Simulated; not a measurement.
# EuO: which magnetic order is lowest

Aim: find out whether EuO carries moments, and which collinear order costs least.

Program: an electronic-structure code. Level of theory: PBE with U = 6 eV on Eu f; plane-wave spin-polarised DFT, collinear, default PAW files, self-consistent single point. Results are calculated unless marked as measured.

## (1) Starting point

The structure is cubic, space group Fm-3m (No. 225). The conventional cell has a = 5.144 Å, b = 5.144 Å, c = 5.144 Å, α = 90.00°, β = 90.00°, γ = 90.00°. Nearest to Eu lie 6 O at 2.57 Å. Nearest to O lie 6 Eu at 2.57 Å. Farther neighbours and most contacts between anions are not listed.

## (2) Order 1, typed as ferro +

The first start has every moment pointing the same way.

Contents of input.yaml:

```yaml
crystal:
  lattice:
    - [0.0, 2.57195, 2.57195]
    - [2.57195, 0.0, 2.57195]
    - [2.57195, 2.57195, 0.0]
  atoms:
    - { symbol: Eu, position: [0.0, 0.0, 0.0], spin: 7.0 }
    - { symbol: O, position: [0.5, 0.5, 0.5] }
magnetization:
  spin_polarized: true
kpoints:
  mp_grid: { grid: [10, 10, 10] }
hamiltonian:
  xc: pbe
  hubbard: { sites: [{ species: Eu, l: f, u_eff: 6.0 }] }
scf:
  occupations: { method: fermi_dirac, width: 0.1 }
  lower_state_search: "off"
checkpoint:
  write: ground.run
  compress: false
  write_wavefunctions: false
  write_every: 100000
```

The run is started by

```
dft run input.yaml --threads 2 --pin off --max-ram 5120MiB --backend cpu --events-out ev --progress --plain --runs-dir out
```

Numbers of over 12 decimals in the logs are rounded to 6 here.

The program printed:

```text
Eu: projections on atomic orbitals take those of the free atom [Kr 4d10] 4f7 5s2 5p6 5d0 6s2, of charge +0.00 (hamiltonian.pseudopotentials.projection_atoms); the dataset's partial waves leave at most 1.0e-3 of an orbital's norm unspanned inside its sphere
O: projections on atomic orbitals take those of the free atom [He] 2s2 2p4, of charge +0.00 (hamiltonian.pseudopotentials.projection_atoms); the dataset's partial waves leave at most 1.9e-8 of an orbital's norm unspanned inside its sphere
Engine: dft, aarch64-unknown-linux-gnu
Pseudopotentials: kind: paw
Pseudopotential: Eu, paw, valence charge 17, recommended cutoff 420 eV (normal), Eu.paw
Pseudopotential: O, paw, valence charge 6, recommended cutoff 420 eV (normal), O.paw
Functional definition: PBE
  parameter kappa = 0.804
  parameter beta = 0.066725
  exchange = pbe_x(kappa = kappa, mu = beta*pi^2/3)
  correlation = pbe_c(beta = beta)
Crystal: 2 atoms, lattice volume = 34.027 Å³
Basis set: ecut = 420 eV, 645 PW (Γ)
Bands: 19, of which v1, the nominal top of the filled ones, is band 12 counted from 1 (11 counted from 0)
Symmetry: 48 space group operations
Space group: Fm-3m (ITA 225), of the structure as read, at distance tolerance 3.2e-5 Å
Magnetic group: BNS 225.116 (UNI 1618), of the structure as read, at distance tolerance 3.2e-5 Å
k-points: 47 of 1000
Non-local potential: Eu, projectors of the file, l = 0: 3, l = 1: 2, l = 2: 2, l = 3: 3
Non-local potential: O, projectors of the file, l = 0: 2, l = 1: 2, l = 2: 1
PAW form: soft (Blöchl's): semilocal exchange-correlation on the pseudo side does not see the compensation charge
PAW one-centre angular grid: Eu, 590 points (default); XC on 64 Gauss nodes
PAW one-centre angular grid: O, 110 points (default); XC on 64 Gauss nodes
Initial density: superposition of atomic densities (chi_scale 0.1, normalization cell)
Starting moments: Σ|m| = 7 μB on 1 of 2 sites
Initial wavefunctions: pseudopotential atomic-orbital guess
Functional: x = pbe(κ = 0.804, μ = 0.219515), c = pbe(β = 0.066725)
SCF iter   1: F=—  HF=-9335.642231 eV  |F-HF|=—  |Δ(HF+E_count)|=         —  Δρ=3.48e-1 (↑3.48e-1 ↓2.74e-1)  dr2=7.13e0  dr2_m=2.91e1  M=7.000 μB ∫|m|=7.203 μB  β_m=1.00  ethr=3.10e-3  ⟨swp⟩=5.2  Hψ=7233  notcnv=0
preconditioner: auto → none  [insulator: Δε(μ)=1.776 eV  Ē_g=14.884 eV  σ=0.100 eV  W_gap=1.00  n_scr=14 (ndim 8)  ℏωp=29.2 eV  f_vac=0.000  D(μ)=0.00/eV (n_scr^D=0)  ε∞_Penn≈4.8]
SCF iter   2: F=—  HF=-9328.093519 eV  |F-HF|=—  |Δ(HF+E_count)|=    7.55e0  Δρ=5.06e-2 (↑5.06e-2 ↓3.13e-2)  dr2=3.98e-1  dr2_m=3.77e-1  M=7.000 μB ∫|m|=7.221 μB  β_m=1.00  ethr=3.10e-3  ⟨swp⟩=3.1  Hψ=5137  notcnv=0  defer=94
SCF iter   3: F=—  HF=-9330.565917 eV  |F-HF|=—  |Δ(HF+E_count)|=    2.47e0  Δρ=1.74e-2 (↑1.74e-2 ↓1.08e-2)  dr2=1.44e-1  dr2_m=1.40e-2  M=7.000 μB ∫|m|=7.204 μB  β_m=1.00  ethr=1.73e-3  ⟨swp⟩=3.6  Hψ=3848  notcnv=0  defer=102
SCF iter   4: F=—  HF=-9333.760291 eV  |F-HF|=—  |Δ(HF+E_count)|=    3.19e0  Δρ=7.63e-3 (↑7.37e-3 ↓7.63e-3)  dr2=1.56e-2  dr2_m=9.57e-3  M=7.000 μB ∫|m|=7.204 μB  β_m=0.30  ethr=6.25e-4  ⟨swp⟩=3.1  Hψ=3847  notcnv=0  defer=109
Mixer restart at iter 4: flushing history
spin-set hold released at iteration 4 (site moments contracting): the magnetisation degrees of freedom join the quasi-Newton model from the next iteration; the mixer history was flushed
SCF iter   5: F=—  HF=-9335.183619 eV  |F-HF|=—  |Δ(HF+E_count)|=    1.42e0  Δρ=8.36e-3 (↑4.90e-3 ↓8.36e-3)  dr2=1.45e-2  dr2_m=9.51e-3  M=7.000 μB ∫|m|=7.199 μB  β_m=0.65  ethr=6.79e-5  ⟨swp⟩=2.4  Hψ=3706  notcnv=0  defer=113
SCF iter   6: F=—  HF=-9336.595009 eV  |F-HF|=—  |Δ(HF+E_count)|=    1.41e0  Δρ=1.95e-2 (↑1.95e-2 ↓6.09e-3)  dr2=1.23e-1  dr2_m=2.84e-2  M=7.000 μB ∫|m|=7.197 μB  β_m=0.49  ethr=6.31e-5  ⟨swp⟩=4.2  Hψ=5461  notcnv=0  defer=137
SCF iter   7: F=—  HF=-9336.552694 eV  |F-HF|=—  |Δ(HF+E_count)|=   4.23e-2  Δρ=3.47e-3 (↑3.47e-3 ↓2.81e-3)  dr2=1.88e-4  dr2_m=3.04e-3  M=7.000 μB ∫|m|=7.194 μB  β_m=0.69  ethr=6.31e-5  ⟨swp⟩=3.0  Hψ=4155  notcnv=0  defer=134
SCF iter   8: F=—  HF=-9336.555960 eV  |F-HF|=—  |Δ(HF+E_count)|=   3.27e-3  Δρ=1.01e-3 (↑8.13e-4 ↓1.01e-3)  dr2=2.54e-4  dr2_m=2.02e-4  M=7.000 μB ∫|m|=7.196 μB  β_m=0.81  ethr=8.16e-7  ⟨swp⟩=2.8  Hψ=3192  notcnv=0  defer=124
SCF iter   9: F=—  HF=-9336.556488 eV  |F-HF|=—  |Δ(HF+E_count)|=   5.28e-4  Δρ=1.49e-3 (↑1.49e-3 ↓1.06e-3)  dr2=1.90e-3  dr2_m=7.99e-5  M=7.000 μB ∫|m|=7.194 μB  β_m=0.54  ethr=8.16e-7  ⟨swp⟩=3.0  Hψ=3299  notcnv=0  defer=123  recentre
SCF iter  10: F=—  HF=-9336.556037 eV  |F-HF|=—  |Δ(HF+E_count)|=   4.51e-4  Δρ=1.14e-4 (↑6.31e-5 ↓1.14e-4)  dr2=1.75e-6  dr2_m=1.87e-6  M=7.000 μB ∫|m|=7.196 μB  β_m=0.68  ethr=8.16e-7  ⟨swp⟩=2.5  Hψ=3152  notcnv=0  defer=123
SCF iter  11: F=—  HF=-9336.556038 eV  |F-HF|=—  |Δ(HF+E_count)|=   1.24e-6  Δρ=2.03e-5 (↑2.03e-5 ↓1.20e-5)  dr2=7.05e-8  dr2_m=5.99e-8  M=7.000 μB ∫|m|=7.196 μB  β_m=0.84  ethr=4.35e-10  ⟨swp⟩=7.2  Hψ=9739  notcnv=0
SCF iter  12: F=-9336.556038 eV  HF=-9336.556038 eV  |F-HF|=7.00e-10  |Δ(HF+E_count)|=   6.07e-8  Δρ=7.23e-6 (↑7.23e-6 ↓5.11e-6)  dr2=7.41e-9  dr2_m=1.03e-8  M=7.000 μB ∫|m|=7.196 μB  ethr=3.06e-10  ⟨swp⟩=1.4  Hψ=4944  notcnv=0
SCF 1 converged in 12 iterations: F = -9336.556038 eV  dr2 = 7.41e-9
  greatest PAW one-centre occupation: 1.000 electrons in one spin orbital (limit 2), on the Eu atom at site 0 (counted from 0), in its partial waves of l = 0
SCF converged after 12 iterations
Magnetization: 7.0000 μB (15.0000 up, 8.0000 down)
Absolute magnetization: 7.1962 μB (∫|ρ↑−ρ↓|, with the PAW one-centre terms)
Spin contamination: 0.0135 ħ² per cell (⟨S²⟩ above its minimum at these occupations)
Per-site moments (μB) at R_I (Å): [(6.753404, 1.060929), (-0.084981, 1.060929)]
Free energy (F): -9336.556038 eV
Harris-Foulkes:  -9336.556038 eV  (|F-HF|=7.00e-10)
Internal energy: -9336.554306 eV  (E = F + TS)
E sigma→0 (E₀):  -9336.555172 eV
Entropy (-TS):   -0.001732 eV (-0.866 meV/atom)
Fermi energy:    12.960843 eV
--- Per-component energies (eV) ---
  E_band       = 53.653984
  E_kinetic    = 528.092752
  E_local      = -1967.022183  (includes V_loc(G=0)·N_el)
  E_nonlocal   = 526.624753
  E_hartree    = 773.546550
  E_xc         = -252.540632
  E_vxc        = -299.074188  (∫ρ·V_xc dr)
  E_hubbard    = 0.221957  (on-site DFT+U / exact-exchange correction)
  E_vhub       = -20.453756  (the Hubbard potential's part of the band-sum identity)
  E_paw        = -6548.684994  (= ΣΔE_a)
  E_vpaw       = -261.613322  (= ΣTr[D̂ρ^β])
  E_aug_tail   = 0.002409  (compensation charges beyond the density's cutoff)
  E_ewald      = -2396.794917
  E_smearing   = -0.001732  (= −TS)
  E_closure    = 0.000000  (closes the sum)
  Σ components = -9336.556038   (vs F -9336.556038, Δ=0.00e0)
Occupation matrices written to <dir>
```

The job ended after 3.9 s (2 threads of Arm Neoverse V1, shared host; peak memory 0.33 GiB).

The column dr2 measures how far the density is from self-consistency, as an energy; F and HF (Harris–Foulkes) agree once it is small.

Site moment by atom:

```
atom  site moment (μB)
 Eu1              6.75
  O2             -0.08
```

The run ends ferromagnetic, with moments up to 6.75 μB.

## (3) Order 2, typed as antiferro q=(0,1/2,1/2) +−

Wavevectors q are in fractions of the reciprocal vectors of the first cell as typed.

Opposed moments come next; the k mesh has the same density, so that energies compare.

The cell is doubled to 4 atoms to hold this order.

input.yaml, the sections that differ from step 2:

```yaml
crystal:
  lattice:
    - [0.0, 2.57195, 2.57195]
    - [5.1439, 0.0, 5.1439]
    - [5.1439, 2.57195, 2.57195]
  atoms:
    - { symbol: Eu, position: [0.0, 0.0, 0.0], spin: 7.0 }
    - { symbol: Eu, position: [0.0, 0.5, 0.0], spin: -7.0 }
    - { symbol: O, position: [0.5, 0.0, 0.5] }
    - { symbol: O, position: [0.5, 0.5, 0.5] }
kpoints:
  mp_grid: { grid: [10, 5, 10] }
# magnetization, hamiltonian, scf, checkpoint: as in step 2
```

The program printed:

```text
[...]
Crystal: 4 atoms, lattice volume = 68.053 Å³
Basis set: ecut = 420 eV, 1297 PW (Γ)
Bands: 36, of which v1, the nominal top of the filled ones, is band 23 counted from 1 (22 counted from 0)
Symmetry: 16 space group operations
[...]
k-points: 63 of 500
[...]
Starting moments: Σ|m| = 14 μB on 2 of 4 sites
Starting magnetic order: antiferromagnet; a translation exchanges its spin sublattices: spin-degenerate at every k-point
[...]
SCF iter   1: F=—  HF=-18671.617636 eV  |F-HF|=—  |Δ(HF+E_count)|=         —  Δρ=3.15e-1 (↑3.15e-1 ↓3.15e-1)  dr2=1.44e1  dr2_m=5.85e1  M=0.000 μB ∫|m|=14.129 μB  β_m=1.00  ethr=3.10e-3  ⟨swp⟩=5.0  Hψ=8069  notcnv=0  defer=11
[...]
spin=Collinear: Resta preconditioning applied to the charge; magnetization (m = ρ↑ − ρ↓) channel mixes plain (no charge-response kernel on spin).
SCF iter   2: F=—  HF=-18655.992272 eV  |F-HF|=—  |Δ(HF+E_count)|=    1.56e1  Δρ=4.97e-2 (↑4.97e-2 ↓4.97e-2)  dr2=2.77e0  dr2_m=9.89e-1  M=0.000 μB ∫|m|=14.083 μB  β_m=1.00  ethr=3.10e-3  ⟨swp⟩=3.1  Hψ=6382  notcnv=0  defer=436
[...]
SCF iter  15: F=-18673.069006 eV  HF=-18673.069006 eV  |F-HF|=1.03e-9  |Δ(HF+E_count)|=   1.11e-8  Δρ=1.68e-6 (↑1.68e-6 ↓1.68e-6)  dr2=1.69e-9  dr2_m=1.15e-9  M=0.000 μB ∫|m|=14.040 μB  ethr=1.87e-10  ⟨swp⟩=3.0  Hψ=5273  notcnv=0
SCF 1 converged in 15 iterations: F = -18673.069006 eV  dr2 = 1.69e-9
[...]
SCF converged after 15 iterations
Magnetization: 0.0000 μB (23.0000 up, 23.0000 down)
Absolute magnetization: 14.0416 μB (∫|ρ↑−ρ↓|, with the PAW one-centre terms)
[...]
Per-site moments (μB) at R_I (Å): [(6.740712, 1.060929), (-6.740712, 1.060929), (0.029546, 1.060929), (-0.029546, 1.060929)]
Free energy (F): -18673.069006 eV
[...]
Internal energy: -18673.068000 eV  (E = F + TS)
E sigma→0 (E₀):  -18673.068503 eV
Entropy (-TS):   -0.001007 eV (-0.252 meV/atom)
Fermi energy:    13.063311 eV
[...]
Occupation matrices written to <dir>
```

The job ended after 10 s (2 threads; peak memory 0.56 GiB).

Site moment by atom:

```
atom  site moment (μB)
 Eu1              6.74
 Eu2             -6.74
  O3              0.03
  O4             -0.03
```

The run ends antiferromagnetic, with moments up to 6.74 μB, 10.8 meV an atom above the first run in free energy.

## (4) Order 3, typed as antiferro q=(0,0,1/2) +−

A self-consistent run from these starting moments shows which magnetic state they lead to.

The cell is doubled to 4 atoms to hold this order.

This run holds the same structure in another cell (b 7.275 → 3.637 Å, c 6.300 → 7.275 Å, α 30.0 → 60.0°, β 54.7 → 60.0°).

input.yaml, the sections that differ from step 3:

```yaml
crystal:
  lattice:
    - [0.0, 2.57195, 2.57195]
    - [2.57195, 0.0, 2.57195]
    - [5.1439, 5.1439, 0.0]
  atoms:
    - { symbol: Eu, position: [0.0, 0.0, 0.0], spin: 7.0 }
    - { symbol: Eu, position: [0.0, 0.0, 0.5], spin: -7.0 }
    - { symbol: O, position: [0.5, 0.5, 0.25] }
    - { symbol: O, position: [0.5, 0.5, 0.75] }
kpoints:
  mp_grid: { grid: [10, 10, 5] }
# magnetization, hamiltonian, scf, checkpoint: as in step 3
```

The program printed:

```text
[...]
Crystal: 4 atoms, lattice volume = 68.053 Å³
Basis set: ecut = 420 eV, 1297 PW (Γ)
Bands: 36, of which v1, the nominal top of the filled ones, is band 23 counted from 1 (22 counted from 0)
Symmetry: 12 space group operations
[...]
k-points: 58 of 500
[...]
Starting moments: Σ|m| = 14 μB on 2 of 4 sites
[...]
Per-site moments (μB) at R_I (Å): [(6.745540, 1.060929), (-6.745540, 1.060929), (3.6478541945796154e-16, 1.060929), (-3.952305116650552e-16, 1.060929)]
Free energy (F): -18673.071361 eV
[...]
Internal energy: -18673.070489 eV  (E = F + TS)
E sigma→0 (E₀):  -18673.070925 eV
Entropy (-TS):   -0.000872 eV (-0.218 meV/atom)
Fermi energy:    13.044980 eV
[...]
Occupation matrices written to <dir>
[key lines of the parts left out:]
SCF converged after 13 iterations
Magnetization: 0.0000 μB (23.0000 up, 23.0000 down)
```

Wall time 7.6 s (2 threads); peak memory 0.52 GiB; 14 s of CPU time.

Site moment by atom:

```
atom  site moment (μB)
 Eu1              6.75
 Eu2             -6.75
  O3              0.00
  O4              0.00
```

The run ends antiferromagnetic, with moments up to 6.75 μB, 10.2 meV an atom above the first run in free energy.

## (5) Ranking

Lowest of the starts tried; no proof of the ground state. Ranking, by row:

```
               typed order        final state  order kept  energy over the lowest (meV an atom)  energy (meV a magnetic atom)  largest moment (μB)  net moment (μB a cell)  atoms
                   ferro +      ferromagnetic         yes                                     0                             0                6.753                       7      2
  antiferro q=(0,0,1/2) +-  antiferromagnetic         yes                                 10.18                         20.36                6.746                       0      4
antiferro q=(0,1/2,1/2) +-  antiferromagnetic         yes                                 10.77                         21.54                6.741                       0      4
```

## (6) Do the couplings give these energies?

Couplings from a run on the lowest state (constrained moments), the nearest shells, then any above a tenth of the largest J:

```
 pair  distance (Å)  mean J (meV)  range within the shell (meV)
Eu–Eu          3.64          1.38                             0
Eu–Eu          5.14         0.362                             0
Eu–Eu          6.30        0.0141                             0
Eu–Eu          7.27        0.0120                             0
Eu–Eu          8.13        0.0129                             0
Eu–Eu          8.91        1.3e-4                             0
Eu–Eu          9.62       0.00103                             0
Eu–Eu         10.29       0.00379                             0
```

With E = −Σ J e·e over ordered pairs, summed pair by pair out to 10.91 Å, the orders cost (meV a magnetic atom):

```
               typed order  self-consistent  from the couplings
                   ferro +              0.0                 0.0
  antiferro q=(0,0,1/2) +-             20.4                21.7
antiferro q=(0,1/2,1/2) +-             21.5                23.1
```

## (7) Results

```json
{
 "lowest state found": "ferromagnetic (typed ferro +)",
 "largest site moment in that state": "6.75 μB",
 "net moment a cell in that state": "7 μB",
 "next state": "antiferromagnetic, 20.4 meV a magnetic atom higher"
}
```

In words: Of the runs that finished, the ferromagnetic state from the start «ferro +» lies lowest, with moments up to 6.75 μB, 20 meV a magnetic atom below the next, an antiferromagnetic state. The moments on Eu change by no more than 1 % between the orders, so they keep their size. The couplings rank the orders as the self-consistent runs do; the largest miss is 1.58 meV, on an order at 21.5 meV.

What this leaves open: Only 3 distinct end states were reached, which is no proof of the ground state: further patterns and wavevectors are not in the ranking. The cell is a database entry; whether it is the phase that this substance takes at low temperature was not checked, so the results belong to this structure alone. The program's own search for lower states was off in the run that this rests on. The 4f shell is half filled, so it carries no orbital moment to first order.

[Logs and program files are shortened in this print: banners, set-up blocks, solver, clock and traceback lines can be left out without a mark of their own.]

[Logs are printed without paths, hosts, clocks, repeated set-up lines and the standing remarks that a program may print on its own settings, such as how far it seeks lower states.]

[Hosts, paths, dates, database ids (printed as entryN), source tags and the programs' standing remarks are cut or masked in the printed files.]

[Where a cell is said to come from a database of computed structures, the database is the Materials Project.]
